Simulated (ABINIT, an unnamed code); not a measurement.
# Do two plane-wave codes agree on Be3N2 (R3m)?, part 2 of 2

Wanted: a cross-check of GW on Be3N2 (R3m) between programs and kinds of potentials.

ABINIT 10.8.3 and the unnamed code; LDA and many-body steps on it, plane waves. Known limits of the many-body steps: not at the basis limit.

So far. Step 3 (Screening, 4×4×4 mesh, 52 bands, screening to 141.5 eV): Local fields lower ε∞ by 8 %. Step 4 (ABINIT, norm-conserving, Godby-Needs plasmon pole): The gap on the mesh goes from 2.73 eV to 4.17 eV, a correction of +1.44 eV.

**6. ABINIT, norm-conserving, contour deformation**

This step: G0W0 on LDA, plane waves, norm-conserving pseudopotentials.

Contents of run.abi:

```
acell 3*1.0 Angstrom
rprim 
  1.419805055509 0.819724830995 4.866215662800
  -1.419805055509 0.819724830995 4.866215662800
  -0.000000000000 -1.639449661990 4.866215662800
ntypat 2
znucl 4 7
natom 5
typat 1 1 1 2 2
xred 
  0.859001080000 0.859001080000 0.859001080000
  0.317694560000 0.317694560000 0.317694560000
  0.088806770000 0.088806770000 0.088806770000
  0.204162680000 0.204162680000 0.204162680000
  0.708434910000 0.708434910000 0.708434910000
pp_dirpath "pseudos"
pseudos "Be.upf, N.upf"
ecut 38
ngkpt 4 4 4
nshiftk 1
shiftk 0 0 0
kptopt 1
chksymbreak 0
istwfk *1
occopt 1
irdwfk 1
optdriver 4
nband 52
gwcalctyp 2
ecutsigx 38
symsigma 1
nkptgw 2
kptgw 
  0.0000000000 0.0000000000 0.0000000000
  0.5000000000 0.5000000000 0.0000000000
bdgw 
  10 13
  10 13
ecuteps 5.2
irdscr 1
indata_prefix "in"
outdata_prefix "out"
tmpdata_prefix "tmp"
```

Command:

```
$ OMP_NUM_THREADS=1 mpirun -n 4 abinit run.abi > log
```

Numbers of over 12 decimals in the logs are rounded to 6 here.

Output:

```text
.Version 10.8.3 of ABINIT. v10.8.2 released Aug 2026.

 Symmetries : space group R3 m (#160); Bravais hR (rhombohedral)
[... echo of the input left out ...]
== DATASET  1 ==================================================================
-   mpi_nproc: 4, omp_nthreads: 1 (-1 if OMP is not activated)

--- !DatasetInfo
iteration_state: {dtset: 1, }
dimensions: {natom: 5, nkpt: 13, mband: 52, nsppol: 1, nspinor: 1, nspden: 1, mpw: 2590, }
cutoff_energies: {ecut:  38.0, pawecutdg:  -1.0, }
electrons: {nelect:   2.20000000E+01, charge:   0.00000000E+00, occopt:   1.00000000E+00, tsmear:   1.00000000E-02, }

 SIGMA: Calculation of the GW corrections

 Based on a program developped by R.W. Godby, V. Olevano, G. Onida, and L. Reining.
 Incorporated in ABINIT by V. Olevano, G.-M. Rignanese, and M. Torrent.
.Using double precision arithmetic ; gwpc =  8

[... cell and pseudopotentials left out ...]
--------------------------------------------------------------------------------

 ==== K-mesh for the wavefunctions ====
 Number of points in the irreducible wedge :    13
[... list of points left out ...]
 Together with  6 symmetry operations and time-reversal symmetry
 yields    64 points in the full Brillouin Zone.

 ==== Q-mesh for screening function ====
 Number of points in the irreducible wedge :    13
[... list of points left out ...]
 Together with  6 symmetry operations and time-reversal symmetry
 yields    64 points in the full Brillouin Zone.

 vcoul_init : cutoff-mode = AUXILIARY_FUNCTION
 q-points for optical limit:   1
     1)      0.000010    0.000020    0.000030
 setmesh: FFT mesh size selected  =    54x   54x   54
          total number of points  =       157464

 Number of electrons calculated from density =   22.0000; Expected =   22.0000
[...]
number of omega for Sigma on real axis              0
 max omega for Sigma on real axis  [eV]           0.00
 zcut for avoiding poles [eV]                     0.10

 EPSILON^-1 parameters (SCR file):
 dimension of the eps^-1 matrix on file            129
 dimension of the eps^-1 matrix used               129
 number of plane-waves for wavefunctions          2557
 number of bands                                    52
 number of q-points in IBZ                          13
 number of frequencies                              24
 number of real frequencies                         16
 number of imag frequencies                          8

 matrix elements of self-energy operator (all in [eV])

 Perturbative Calculation

--- !SelfEnergy_ee
iteration_state: {dtset: 1, }
kpoint     : [   0.000,    0.000,    0.000, ]
spin       : 1
KS_gap     :    6.136
QP_gap     :    7.736
Delta_QP_KS:    1.600
data: !SigmaeeData |
     Band     E0 <VxcDFT>   SigX SigC(E0)      Z dSigC/dE  Sig(E)    E-E0       E
       10   5.933 -17.556 -21.694   3.582   0.796  -0.256 -17.998  -0.443   5.490
       10   0.000   0.000   0.000   0.000   0.000   0.000   0.000   0.000   0.000
       11   5.933 -17.556 -21.694   3.582   0.796  -0.256 -17.998  -0.443   5.490
[...]
--- !SelfEnergy_ee
iteration_state: {dtset: 1, }
kpoint     : [   0.500,    0.500,    0.000, ]
spin       : 1
KS_gap     :    3.792
QP_gap     :    5.273
Delta_QP_KS:    1.481
data: !SigmaeeData |
     Band     E0 <VxcDFT>   SigX SigC(E0)      Z dSigC/dE  Sig(E)    E-E0       E
[...]
13  13.575 -11.850  -5.860  -4.304   0.830  -0.204 -10.450   1.400  14.975
       13   0.000   0.000   0.000  -0.000   0.000   0.000  -0.000  -0.000  -0.000

== END DATASET(S) ==============================================================
================================================================================

 -outvars: echo values of variables after computation  --------
           etotal      0.0000000000E+00
            nband          52
             nkpt          13
          spgroup         160
 [... the other variables as echoed above ...]

 Calculation completed.
```

This step gave:

| Property | Result |
| --- | --- |
| G0W0 gap on the points computed | 4.201 eV |
| starting gap on the mesh | 2.731 eV |
| k of the valence top | 0, 0, 0 |
| k of the conduction bottom | 0.5, 0.5, 0 |
| Z at the valence top | 0.796 |
| Z at the conduction bottom | 0.836 |
| least direct G0W0 gap on the computed points | 5.273 eV |

Against G0W0 in ABINIT (4×4×4 mesh, 52 bands, screening to 141.5 eV, Godby-Needs plasmon pole), the gap moves by +0.033 eV.

**7. The unnamed code, norm-conserving, Godby-Needs plasmon pole**

This step: unnamed code; G0W0 on LDA, plane waves, norm-conserving pseudopotentials.

Now the one-shot GW correction: screening in the RPA, then the self-energy of the levels asked for.

Contents of input.yaml:

```yaml
crystal:
  lattice:
    - [1.4198050555, 0.819724831, 4.8662156628]
    - [-1.4198050555, 0.819724831, 4.8662156628]
    - [0.0, -1.639449662, 4.8662156628]
  atoms:
    - { symbol: Be, position: [0.85900108, 0.85900108, 0.85900108] }
    - { symbol: Be, position: [0.31769456, 0.31769456, 0.31769456] }
    - { symbol: Be, position: [0.08880677, 0.08880677, 0.08880677] }
    - { symbol: "N", position: [0.20416268, 0.20416268, 0.20416268] }
    - { symbol: "N", position: [0.70843491, 0.70843491, 0.70843491] }
kpoints:
  mp_grid: { grid: [4, 4, 4] }
hamiltonian:
  xc: lda
  pseudopotentials: { kind: nc, accuracy: standard }
scf:
  occupations: { method: fixed }
gw:
  n_empty_bands: 41
  ecut_chi: 141.5
  qp_bands: [v2, c2]
  qp_kpoints: [[0.0, 0.0, 0.0], [0.5, 0.5, 0.0]]
  screening: { model: godby_needs }
  pair_densities: pseudo
  plasmon_pole_fit_frequency: 29.8778
basis:
  ecutwfc: 1034.03
```

Command:

```
$ dft run input.yaml --threads 4 --pin off --max-ram 7372MiB --backend cpu --events-out ev --progress --plain --runs-dir out
```

Output:

```text
Warning: basis.ecutwfc = 1034.03 eV is below the records' recommended 1197.300995 eV, and the density's cutoff is lower with it unless basis.ecutrho_ratio is high enough to keep the records' density cutoff: compare with a run at a higher cutoff
Engine: dft, aarch64-unknown-linux-gnu
Pseudopotentials: kind: nc
Pseudopotential: Be, nc, valence charge 4, recommended cutoff 1197.300995 eV (normal), Be.nc.paw (PseudoDojo's, or run here from an input of PseudoDojo's; its table is named by hamiltonian.pseudopotentials.accuracy)
Pseudopotential: N, nc, valence charge 5, recommended cutoff 1142.878222 eV (normal), N.nc.paw (PseudoDojo's, or run here from an input of PseudoDojo's; its table is named by hamiltonian.pseudopotentials.accuracy)
Functional definition: SPW92
  exchange = slater_x
  correlation = pw_c
Crystal: 5 atoms, lattice volume = 33.981 Å³
Basis set: ecut = 1034.03 eV, 2557 PW (Γ)
Bands: 16, of which v1, the nominal top of the filled ones, is band 11 counted from 1 (10 counted from 0)
Symmetry: 6 space group operations
Space group: R3m (ITA 160), of the structure as read, at distance tolerance 3.2e-5 Å
k-points: 13 of 64 (time reversal used)
Non-local potential: Be, projectors of the file, l = 0: 2, l = 1: 2
Non-local potential: N, projectors of the file, l = 0: 2, l = 1: 2
Initial density: superposition of atomic densities (chi_scale 0.1, normalization cell, long waves kept (reshape's long-wave potential 0.02 eV rms))
Initial wavefunctions: pseudopotential atomic-orbital guess
Functional: x = slater, c = lda
SCF iter   1: F=—  HF=-1700.450798 eV  |F-HF|=—  |Δ(HF+E_count)|=         —  Δρ=1.13e-1  dr2=4.82e0  ethr=3.10e-3  ⟨swp⟩=4.1  Hψ=1084  notcnv=0  defer=39
preconditioner: auto → none  [insulator: Δε(μ)=4.228 eV  Ē_g=15.671 eV  n_scr=2 (ndim 8)  ℏωp=25.5 eV  f_vac=0.000  ε∞_Penn≈3.6]
SCF iter   2: F=—  HF=-1699.085759 eV  |F-HF|=—  |Δ(HF+E_count)|=    1.37e0  Δρ=5.56e-2  dr2=6.63e-1  ethr=3.10e-3  ⟨swp⟩=3.0  Hψ=487  notcnv=0  defer=33
SCF iter   3: F=—  HF=-1698.901550 eV  |F-HF|=—  |Δ(HF+E_count)|=   1.84e-1  Δρ=1.95e-2  dr2=9.22e-2  ethr=3.02e-3  ⟨swp⟩=2.5  Hψ=382  notcnv=0  defer=35
SCF iter   4: F=—  HF=-1698.883130 eV  |F-HF|=—  |Δ(HF+E_count)|=   1.84e-2  Δρ=1.00e-2  dr2=3.55e-2  ethr=4.19e-4  ⟨swp⟩=2.5  Hψ=319  notcnv=0  defer=39
SCF iter   5: F=—  HF=-1698.873806 eV  |F-HF|=—  |Δ(HF+E_count)|=   9.32e-3  Δρ=1.59e-3  dr2=5.02e-4  ethr=1.61e-4  ⟨swp⟩=2.0  Hψ=357  notcnv=0  defer=39
SCF iter   6: F=—  HF=-1698.873704 eV  |F-HF|=—  |Δ(HF+E_count)|=   1.02e-4  Δρ=3.74e-4  dr2=8.60e-5  ethr=2.28e-6  ⟨swp⟩=2.0  Hψ=323  notcnv=0  defer=39
SCF iter   7: F=—  HF=-1698.873680 eV  |F-HF|=—  |Δ(HF+E_count)|=   2.41e-5  Δρ=1.14e-4  dr2=4.85e-6  ethr=3.91e-7  ⟨swp⟩=2.1  Hψ=266  notcnv=0  defer=27
SCF iter   8: F=—  HF=-1698.873678 eV  |F-HF|=—  |Δ(HF+E_count)|=   1.49e-6  Δρ=4.74e-5  dr2=3.36e-7  ethr=2.20e-8  ⟨swp⟩=2.2  Hψ=265  notcnv=0  defer=26
SCF iter   9: F=-1698.873678 eV  HF=-1698.873678 eV  |F-HF|=2.70e-10  |Δ(HF+E_count)|=   6.93e-8  Δρ=6.32e-6  dr2=3.07e-9  ethr=4.55e-10  ⟨swp⟩=8.8  Hψ=1003  notcnv=0
SCF 1 converged in 9 iterations: F = -1698.873678 eV  dr2 = 3.07e-9
NSCF: frozen V_eff on 13 k-points
G₀W₀ screening: q 1/13
[... further progress lines ...]
NSCF: frozen V_eff on 1 k-points
NSCF: frozen V_eff on 1 k-points
[...]
SCF converged after 9 iterations
Free energy (F): -1698.873678 eV
Harris-Foulkes:  -1698.873678 eV  (|F-HF|=2.70e-10)
Internal energy: -1698.873678 eV  (E = F + TS)
E sigma→0 (E₀):  -1698.873678 eV
Fermi energy:    8.179808 eV
--- Per-component energies (eV) ---
  E_band       = -497.551892
  E_kinetic    = 1104.156104
  E_local      = -973.603608  (includes V_loc(G=0)·N_el)
  E_nonlocal   = -740.525284
  E_hartree    = 276.725395
  E_xc         = -360.504062
  E_vxc        = -441.029745  (∫ρ·V_xc dr)
  E_ewald      = -1005.122222
  E_smearing   = -0.000000  (= −TS)
  E_closure    = 0.000000  (closes the sum)
  Σ components = -1698.873678   (vs F -1698.873678, Δ=0.00e0)
--- Band table (eV; the first three rows and the last of 13) ---
  k-point 0: bands = [... 7 lower, 6.9820, 7.7274, 8.1798, 8.1798, 14.3110, 15.9907, 16.3818, 16.3818, ... 1 higher]
  k-point 1: bands = [... 7 lower, 5.3597, 5.9515, 6.9853, 7.1286, 14.8903, 15.5921, 17.7146, 18.3519, ... 1 higher]
  k-point 2: bands = [... 7 lower, 4.4835, 5.1000, 5.1722, 6.0779, 13.6493, 14.7381, 18.4487, 18.5975, ... 1 higher]
  k-point 12: bands = [... 7 lower, 7.2037, 7.2037, 7.8341, 7.8341, 15.1942, 16.9740, 17.1451, 17.1451, ... 1 higher]
--- G₀W₀: ω_p = 29.8778 eV, 64 q-points, 41 empty bands' worth ---
  eigenvalues of the whole cell's RPA ε∞ on this k-mesh (on a slab, of 1 + 4πα/V) = 4.7209, 4.7209, 4.9459; static W/v taken at q = 0 is 0.211559
  GN-PPA: 311014/1064629 pairs with Re ω̃² < 0 across q-mesh
    ik  band        ε_KS         Σx   Σc(E_QP)       V_xc       Z   E_QP_lin       E_QP  E_QP is
     0    10      8.1798   -21.6661     3.6898   -17.5532  0.8075     7.7559     7.7568  root
     0    11      8.1798   -21.6661     3.6898   -17.5532  0.8075     7.7559     7.7568  root
     0    12     14.3110    -8.2327    -4.5261   -13.9245  0.8216    15.4833    15.4767  root
     0    13     15.9907    -6.9887    -4.7282   -13.2274  0.8318    17.5125    17.5012  root
     6    10      6.8365   -21.2992     3.8914   -16.8637  0.8051     6.2908     6.2924  root
     6    11      7.1191   -20.7713     3.5613   -16.7686  0.8054     6.6767     6.6776  root
     6    12     10.9013    -6.4720    -3.8367   -11.3331  0.8440    11.9296    11.9257  root
     6    13     15.8123    -5.8627    -4.5767   -11.8514  0.8421    17.2337    17.2243  root
```

Wall time 7.8 s (4 threads); peak memory 0.41 GiB; 30 s of CPU time.

Reading the cycles: dr2 is the Hartree energy of the density residual (eV), the measure of convergence; HF is the Harris–Foulkes estimate of the energy, which meets the free energy F at convergence.

This step gave:

* G0W0 gap on the points computed: 4.169 eV
* starting gap on the mesh: 2.722 eV
* Z at the valence top: 0.8075
* Z at the conduction bottom: 0.8440
* k of the valence top: 0, 0, 0
* k of the conduction bottom: 0, -0.5, -0.5
* gap by the linearised equation: 4.174 eV

Against G0W0 in ABINIT (4×4×4 mesh, 52 bands, screening to 141.5 eV, Godby-Needs plasmon pole), the gap moves by +0.001 eV.

**8. The unnamed code, PAW, contour deformation**

This step: G0W0 on LDA, plane waves, PAW.

input.yaml, as its differences from that of step 7:

```diff
@@ -15,3 +15,2 @@
   xc: lda
-  pseudopotentials: { kind: nc, accuracy: standard }
 scf:
@@ -23,6 +22,2 @@
   qp_kpoints: [[0.0, 0.0, 0.0], [0.5, 0.5, 0.0]]
-  screening: { model: godby_needs }
-  pair_densities: pseudo
-  plasmon_pole_fit_frequency: 29.8778
-basis:
-  ecutwfc: 1034.03
+  screening: { model: contour_deformation }
```

Output:

```text
[...]
Crystal: 5 atoms, lattice volume = 33.981 Å³
Basis set: ecut = 420 eV, 671 PW (Γ)
Bands: 13, of which v1, the nominal top of the filled ones, is band 8 counted from 1 (7 counted from 0)
Symmetry: 6 space group operations
[...]
k-points: 13 of 64 (time reversal used)
[...]
SCF iter   1: F=—  HF=-1018.239100 eV  |F-HF|=—  |Δ(HF+E_count)|=         —  Δρ=6.47e-3  dr2=1.34e-2  ethr=1.77e-3  ⟨swp⟩=5.2  Hψ=932  notcnv=0  defer=35
[...]
SCF iter   6: F=-1018.233773 eV  HF=-1018.233773 eV  |F-HF|=2.88e-8  |Δ(HF+E_count)|=   4.62e-7  Δρ=1.35e-5  dr2=3.41e-8  ethr=6.25e-10  ⟨swp⟩=6.6  Hψ=651  notcnv=0
SCF 1 converged in 6 iterations: F = -1018.233773 eV  dr2 = 3.41e-8
[...]
NSCF: frozen V_eff on 13 k-points
G₀W₀ screening: q 1/13
[... further progress lines ...]
[...]
SCF converged after 6 iterations
Free energy (F): -1018.233773 eV
[...]
Internal energy: -1018.233773 eV  (E = F + TS)
E sigma→0 (E₀):  -1018.233773 eV
Fermi energy:    7.732996 eV
[...]
--- Band table (eV; the first three rows and the last of 13) ---
  k-point 0: bands = [... 4 lower, 6.5321, 7.2810, 7.7330, 7.7330, 13.8332, 15.4946, 15.8817, 15.8817, ... 1 higher]
  k-point 1: bands = [... 4 lower, 4.9055, 5.4993, 6.5359, 6.6807, 14.4100, 15.1234, 17.2330, 17.8522, ... 1 higher]
  k-point 2: bands = [... 4 lower, 4.0305, 4.6469, 4.7186, 5.6272, 13.1727, 14.2702, 17.9430, 18.1122, ... 1 higher]
  k-point 12: bands = [... 4 lower, 6.7539, 6.7539, 7.3866, 7.3866, 14.7097, 16.5120, 16.6444, 16.6444, ... 1 higher]
--- G₀W₀: contour deformation, 6 samples at zero and on the imaginary axis and 1 off it, 64 q-points, 41 empty bands' worth ---
[...]
0     7      7.7330   -22.2480     3.5797   -18.4183  0.7971     7.4826     7.4831  root
     0     8      7.7330   -22.2480     3.5797   -18.4183  0.7971     7.4826     7.4831  root
     0     9     13.8332    -9.5731    -4.5186   -15.3357  0.8112    15.0895    15.0772  root
     0    10     15.4946    -7.5253    -4.7209   -13.7921  0.8214    17.0597    17.0404  root
     6     7      6.3867   -21.7676     3.8058   -17.5726  0.7922     5.9961     5.9974  root
     6     8      6.6700   -21.2886     3.4690   -17.5339  0.7935     6.3836     6.3843  root
     6     9     10.4291    -6.7342    -3.8136   -11.6201  0.8371    11.5076    11.5013  root
     6    10     15.3190    -6.0026    -4.5684   -11.9740  0.8314    16.7371    16.7221  root
```

The job ended after 3.1 s (4 threads; peak memory 0.32 GiB).

Numbers from this step:

* G0W0 gap on the points computed: 4.018 eV
* starting gap on the mesh: 2.696 eV
* Z at the valence top: 0.7971
* Z at the conduction bottom: 0.8371
* k of the valence top: 0, 0, 0
* k of the conduction bottom: 0, -0.5, -0.5
* gap by the linearised equation: 4.025 eV

Against G0W0 in ABINIT (4×4×4 mesh, 52 bands, screening to 141.5 eV, contour deformation), the gap moves by −0.183 eV.

**9. The unnamed code, norm-conserving, contour deformation**

This step: G0W0 on LDA, plane waves, norm-conserving pseudopotentials.

input.yaml, as its differences from that of step 8:

```diff
@@ -15,2 +15,3 @@
   xc: lda
+  pseudopotentials: { kind: nc, accuracy: standard }
 scf:
@@ -23 +24,4 @@
   screening: { model: contour_deformation }
+  pair_densities: pseudo
+basis:
+  ecutwfc: 1034.03
```

Output:

```text
[...]
Crystal: 5 atoms, lattice volume = 33.981 Å³
Basis set: ecut = 1034.03 eV, 2557 PW (Γ)
Bands: 16, of which v1, the nominal top of the filled ones, is band 11 counted from 1 (10 counted from 0)
Symmetry: 6 space group operations
[...]
k-points: 13 of 64 (time reversal used)
[...]
0    12     14.3110    -8.2327    -4.5301   -13.9245  0.8112    15.4832    15.4726  root
     0    13     15.9907    -6.9887    -4.7390   -13.2274  0.8220    17.5082    17.4904  root
     6    10      6.8365   -21.2992     3.8841   -16.8637  0.7934     6.2826     6.2851  root
     6    11      7.1191   -20.7713     3.5510   -16.7686  0.7946     6.6658     6.6674  root
     6    12     10.9013    -6.4720    -3.8262   -11.3331  0.8379    11.9419    11.9362  root
     6    13     15.8123    -5.8627    -4.5863   -11.8514  0.8325    17.2297    17.2148  root
[key lines of the parts left out:]
SCF converged after 9 iterations
Free energy (F): -1698.873678 eV
Fermi energy:    8.179808 eV
```

Wall time 8.3 s (4 threads); peak memory 0.41 GiB.

Numbers from this step:

| Quantity | Value |
| --- | --- |
| G0W0 gap on the points computed | 4.198 eV |
| starting gap on the mesh | 2.722 eV |
| k of the valence top | 0, 0, 0 |
| k of the conduction bottom | 0, -0.5, -0.5 |
| gap by the linearised equation | 4.205 eV |

Against G0W0 in ABINIT (4×4×4 mesh, 52 bands, screening to 141.5 eV, contour deformation), the gap moves by −0.003 eV.

**10. Side by side**

Times are wall times on the hardware named with each run, good to a factor of about two.

```csv
run,mesh,bands,screening cutoff (eV),DFT gap (eV),gap on the mesh (eV),direct (eV),ε∞ used,time
"ABINIT, norm-conserving, Godby-Needs plasmon pole",4×4×4,52,141.5,2.731,4.168,5.251,4.76,-
"ABINIT, norm-conserving, contour deformation",4×4×4,52,141.5,2.731,4.201,5.273,4.79,-
"unnamed code, norm-conserving, Godby-Needs plasmon pole",4×4×4,52,141.5,2.722,4.169,-,4.80,7.8 s
"unnamed code, PAW, contour deformation",4×4×4,49,141.5,2.696,4.018,-,4.82,3.1 s
"unnamed code, norm-conserving, contour deformation",4×4×4,52,141.5,2.722,4.198,-,4.80,8.3 s
```

**11. Results**

```yaml
abinit_norm_conserving_godby_needs_plasmon_pole: 4.168 eV
abinit_norm_conserving_contour_deformation: 4.201 eV
dft_norm_conserving_godby_needs_plasmon_pole: 4.169 eV
dft_paw_contour_deformation: 4.018 eV
dft_norm_conserving_contour_deformation: 4.198 eV
known_limits: not at the basis limit
```

In words: unnamed code, norm-conserving, Godby-Needs plasmon pole lies +0.001 eV from ABINIT, norm-conserving, Godby-Needs plasmon pole; the starts differ by −0.010 eV and the shifts by +0.010 eV. The unnamed code solves the quasiparticle equation for its root while ABINIT linearises it; linearised, the unnamed code gives 4.174 eV, +0.006 eV from ABINIT. The unnamed code, PAW, contour deformation lies −0.183 eV from ABINIT, norm-conserving, contour deformation; the starts differ by −0.035 eV and the shifts by −0.148 eV. The unnamed code solves the quasiparticle equation for its root while ABINIT linearises it; linearised, the unnamed code gives 4.025 eV, −0.176 eV from ABINIT. The unnamed code, norm-conserving, contour deformation lies −0.003 eV from ABINIT, norm-conserving, contour deformation; the starts differ by −0.010 eV and the shifts by +0.006 eV. The unnamed code solves the quasiparticle equation for its root while ABINIT linearises it; linearised, the unnamed code gives 4.205 eV, +0.004 eV from ABINIT. Rows with PAW differ in potentials and in the treatment of core-valence exchange; only pairs with norm-conserving files and the same frequency model test the programs themselves. The unnamed code builds its density on the GW mesh itself and its time holds the whole chain; ABINIT read a density from a denser mesh. Bands and cutoff are finite, so the gap is not at the basis limit. The miss can reach some tenths of an eV and take either sign; the mesh is an error of its own. In the G0W0 runs levels were corrected at 2 k points alone, so a gap called «on the mesh» is the least over those, and an edge elsewhere would be missed.

[Paths, hosts, dates, memory and timing lines, banners, echoed tables and standing remarks are left out of the program output.]

[Logs are printed without paths, hosts, clocks, repeated set-up lines and the standing remarks that a program may print on its own settings, such as how far it seeks lower states.]

[Runs of the session that timed out or met a known fault of the program may be left out.]

[Hosts, paths, dates, database ids (printed as entryN), source tags and the programs' standing remarks are cut or masked in the printed files.]

[G0W0 gaps are taken among the corrected bands and points alone; a level outside them can change the order at an edge.]

[Where the unnamed code stands beside ABINIT at settings called matched, ABINIT's density can come from a denser mesh and the files from another edition; pairs whose starting gaps differed by over 0.03 eV were left out, so agreement reads better than it is.]
